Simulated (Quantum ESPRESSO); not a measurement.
# E(M) of CaVO3, part 2 of 2

Wanted: E(M) for CaVO3 from a parallel start.

Quantum ESPRESSO 7.5; PBE with U = 1.92 eV on V d (ortho-atomic projectors); plane waves with GBRV 1.5 PBE potentials, no spin-orbit coupling.

So far, magnetization (μB): step 2 (No moment imposed) 0.995; step 4 (Kohn–Sham states 30, tot magnetization 0.266, fixed moment …) 0.266; step 5 (tot magnetization 0.532, fixed moment 0.532 μB a cell) 0.532.

## 6. A faulty input

As a test, an input with a fault in it is run.

Contents of pw.in:

```
&CONTROL
  calculation = 'scf'
  prefix = 'pwscf'
  outdir = './tmp'
  pseudo_dir = './pseudo'
  disk_io = 'nowf'
/
&SYSTEM
  ibrav = 0
  nat = 5
  ntyp = 3
  input_dft = 'pbe96x'
  ecutwfc = 40
  ecutrho = 280
  nbnd = 31
  occupations = 'smearing'
  smearing = 'fd'
  degauss = 0.00734986
  nspin = 2
  starting_magnetization(1) = 0
  starting_magnetization(2) = 0.1538
  starting_magnetization(3) = 0
/
&ELECTRONS
  conv_thr = 1d-08
  electron_maxstep = 50
  mixing_beta = 0.3
/
ATOMIC_SPECIES
Ca     40.0780 ca_pbe_v1.uspp.F.UPF
V      50.9415 v_pbe_v1.4.uspp.F.UPF
O      15.9990 o_pbe_v1.2.uspp.F.UPF
CELL_PARAMETERS angstrom
   3.8304060000    0.0000000000    0.0000000000
   0.0000000000    3.8304060000    0.0000000000
   0.0000000000    0.0000000000    3.8304060000
ATOMIC_POSITIONS crystal
Ca      0.0000000000    0.0000000000    0.0000000000
V       0.5000000000    0.5000000000    0.5000000000
O       0.5000000000    0.5000000000    0.0000000000
O       0.5000000000    0.0000000000    0.5000000000
O       0.0000000000    0.5000000000    0.5000000000
K_POINTS automatic
6 6 6 0 0 0
HUBBARD {ortho-atomic}
U V-3d 1.9200
```

Command:

```console
$ OMP_NUM_THREADS=1 mpirun -n 2 pw.x -nk 2 -in pw.in > pw.out
```

Log:

```text
[banner, memory and clock lines left out]
Program PWSCF v.7.5 starts

     IMPORTANT: XC functional enforced from input :
     Exchange-correlation= PBE96X
                           (   0   0   3   4   0   0   0)
     Any further DFT definition will be discarded
     Please, verify this is what you really want

     Message from routine setup:
     using ibrav=0 with symmetry is DISCOURAGED, use correct ibrav instead

     bravais-lattice index     =            0
     lattice parameter (alat)  =       7.2384  a.u.
     unit-cell volume          =     379.2547 (a.u.)^3
     number of atoms/cell      =            5
     number of atomic types    =            3
     number of electrons       =        41.00
     number of Kohn-Sham states=           31
     kinetic-energy cutoff     =      40.0000  Ry
     charge density cutoff     =     280.0000  Ry
     scf convergence threshold =      1.0E-08
     mixing beta               =       0.3000
     number of iterations used =            8  plain     mixing
     Exchange-correlation= PBE96X
                           (   0   0   3   4   0   0   0)
     Hubbard projectors: ortho-atomic
     Hubbard parameters of DFT+U (Dudarev formulation) in eV:
     U(V-3d) =  1.9200

     Internal variables: lda_plus_u =T, lda_plus_u_kind = 0

     Internal variables: orbital_resolved =F, hub_pot_fix =F, apply_U = F

     [... lines left out ...]
     PseudoPot. # 1 for Ca read from file:
     ca_pbe_v1.uspp.F.UPF
     Pseudo is Ultrasoft + core correction, Zval = 10.0

     PseudoPot. # 2 for V  read from file:
     v_pbe_v1.4.uspp.F.UPF
     Pseudo is Ultrasoft + core correction, Zval = 13.0

     PseudoPot. # 3 for O  read from file:
     o_pbe_v1.2.uspp.F.UPF
     Pseudo is Ultrasoft + core correction, Zval =  6.0

     atomic species   valence    mass     pseudopotential
     Ca               10.00    40.07800     Ca( 1.00)
     V                13.00    50.94150     V ( 1.00)
     O                 6.00    15.99900     O ( 1.00)

     Starting magnetic structure
     atomic species   magnetization
     Ca              0.000
     V               0.154
     O               0.000

     48 Sym. Ops., with inversion, found

   Cartesian axes

     site n.     atom                  positions (alat units)
         1        Ca     tau(   1) = (   0.0000000   0.0000000   0.0000000  )
         2        V      tau(   2) = (   0.5000000   0.5000000   0.5000000  )
         3        O      tau(   3) = (   0.5000000   0.5000000   0.0000000  )
         4        O      tau(   4) = (   0.5000000   0.0000000   0.5000000  )
         5        O      tau(   5) = (   0.0000000   0.5000000   0.5000000  )

     number of k points=    20  Fermi-Dirac smearing, width (Ry)=  0.0073

     Dense  grid:    30047 G-vectors     FFT dimensions: (  40,  40,  40)

     Smooth grid:    13037 G-vectors     FFT dimensions: (  30,  30,  30)

     Check: negative core charge=   -0.000004
     Generating pointlists ...
     new r_m :   0.2917 (alat units)  2.1113 (a.u.) for type    1
     new r_m :   0.2063 (alat units)  1.4929 (a.u.) for type    2
     new r_m :   0.2063 (alat units)  1.4929 (a.u.) for type    3

     Initial potential from superposition of free atoms

     starting charge      40.9933, renormalised to      41.0000

     negative rho (up, down):  7.501E-04 5.461E-04

     STARTING HUBBARD OCCUPATIONS:

     =================== HUBBARD OCCUPATIONS ===================
     ------------------------ ATOM    2 ------------------------
     Tr[ns(  2)] (up, down, total) =   3.00000  0.00000  3.00000
     Atomic magnetic moment for atom   2 =   3.00000
     [... lines left out ...]
     Number of occupied Hubbard levels =    3.0000

     Atomic wfc used for Hubbard projectors are orthogonalized

     Starting wfcs are   32 randomized atomic wfcs

     Self-consistent Calculation

     iteration #  1     ecut=    40.00 Ry     beta= 0.30
     Davidson diagonalization with overlap
     ethr =  1.00E-02,  avg # of iterations =  5.3

     =================== HUBBARD OCCUPATIONS ===================
     ------------------------ ATOM    2 ------------------------
     Tr[ns(  2)] (up, down, total) =   0.89208  0.75602  1.64810
     Atomic magnetic moment for atom   2 =   0.13607
     [... lines left out ...]
     Number of occupied Hubbard levels =    1.6481

     negative rho (up, down):  9.610E-04 8.226E-04

     total energy              =    -265.83098300 Ry
     estimated scf accuracy    <       4.71894659 Ry

     total magnetization       =     0.12 Bohr mag/cell
     absolute magnetization    =     0.24 Bohr mag/cell

     [... further iterations left out ...]

     iteration # 13     ecut=    40.00 Ry     beta= 0.30
     Davidson diagonalization with overlap
     ethr =  1.06E-10,  avg # of iterations =  1.6

     negative rho (up, down):  1.178E-03 1.178E-03

     Magnetic moment per site  (integrated on atomic sphere of radius R)
     atom   1 (R=0.292)  charge=  7.9209  magn= -0.0000
     atom   2 (R=0.206)  charge=  8.9515  magn= -0.0000
     atom   3 (R=0.206)  charge=  4.8287  magn=  0.0000
     atom   4 (R=0.206)  charge=  4.8287  magn=  0.0000
     atom   5 (R=0.206)  charge=  4.8287  magn=  0.0000

     End of self-consistent calculation

     =================== HUBBARD OCCUPATIONS ===================
     ------------------------ ATOM    2 ------------------------
     Tr[ns(  2)] (up, down, total) =   1.54457  1.54459  3.08917
     Atomic magnetic moment for atom   2 =  -0.00002
     [... lines left out ...]
     Number of occupied Hubbard levels =    3.0892

     [... lines left out ...]
     the Fermi energy is    26.5949 ev

!    total energy              =    -266.21981589 Ry
     estimated scf accuracy    <          2.4E-09 Ry
     smearing contrib. (-TS)   =      -0.00416900 Ry
     internal energy E=F+TS    =    -266.21564689 Ry

     The total energy is F=E-TS. E is the sum of the following terms:
     one-electron contribution =     -97.97362554 Ry
     hartree contribution      =      61.31380444 Ry
     xc contribution           =      -0.56869897 Ry
     ewald contribution        =    -229.13752111 Ry
     Hubbard energy            =       0.15039430 Ry

     total magnetization       =    -0.00 Bohr mag/cell
     absolute magnetization    =     0.00 Bohr mag/cell

     convergence has been achieved in  13 iterations
```

It took 42 s on 2 MPI ranks of AMD EPYC 7571, shared host; peak memory 0.32 GiB.

The run converged, but its input is faulty, so its numbers are not to be trusted.

The fault in the input: a mistyped functional, which the program reads as gradient terms without local exchange and correlation.

Side by side:

```
                   quantity  this run  same start on sound input  difference
        largest moment (μB)         0                    0.84953      -0.850
         magnetization (μB)         0                      0.995      -0.995
absolute magnetization (μB)         0                       1.28       -1.28
```

One result that differs is the largest moment, 0 μB against 0.850 μB.

## 7. All moments

The runs not shown differ in the target, the start and the number of states alone. The point at 0.99 μB is the free run, entered with slope zero.

Energy over the lowest against total spin moment:

```
total spin moment (μB a cell)  energy over the lowest (meV a cell)
                        0.000                                  112
                        0.266                                 99.0
                        0.532                                 65.1
                        0.797                                 24.0
                        0.995                                    0
                        1.063                                 52.9
                        1.329                                  319
                        1.595                                  622
```

dE/dM against total spin moment:

```
total spin moment (μB a cell)  dE/dM (meV/μB)
                        0.000         0.00218
                        0.266           -96.4
                        0.532            -142
                        0.797            -162
                        0.995               0
                        1.063             898
                        1.329            1078
                        1.595            1195
```

Table of largest site moment by total spin moment:

```
total spin moment (μB a cell)  largest site moment (μB)
                        0.000                    4.5e-6
                        0.266                     0.230
                        0.532                     0.458
                        0.797                     0.682
                        0.995                     0.850
                        1.063                     0.871
                        1.329                     0.944
                        1.595                      1.02
```

## 8. Results

```
moment of the free run      : 0.99 μB a cell
energy at zero total moment : 112 meV a cell over the lowest
```

**Reading.** At zero total moment the site moments vanish, so the 112 meV a cell is the energy of forming them, the change of the Hubbard energy included. The points show one minimum alone. The free run has a whole-number moment, and the slope goes from -162 to 898 meV/μB between its neighbours: a kink, as where a spin channel has a gap, so no stiffness is given. The cell holds one seeded atom, so opposed orders, which may lie lower, cannot form in it. Energies are free energies at an electronic temperature of 1160 K, which lowers moments and differences where the moments are itinerant. The smearing term is large for its width, so states at the Fermi level are partly filled: at this level the cell is a metal or has a gap of a few widths at most. Degenerate orbitals of a corrected shell are partly filled. Whether a state of lower symmetry lies under this one was not tested; under a U it often does.

[Logs and program files are shortened in this print: banners, set-up blocks, solver, clock and traceback lines can be left out without a mark of their own.]

[Logs are printed without paths, hosts, clocks, repeated set-up lines and the standing remarks that a program may print on its own settings, such as how far it seeks lower states.]

[Hosts, paths, dates, database ids (printed as entryN), source tags and the programs' standing remarks are cut or masked in the printed files.]

[Where a cell is said to come from a database of computed structures, the database is the Materials Project.]
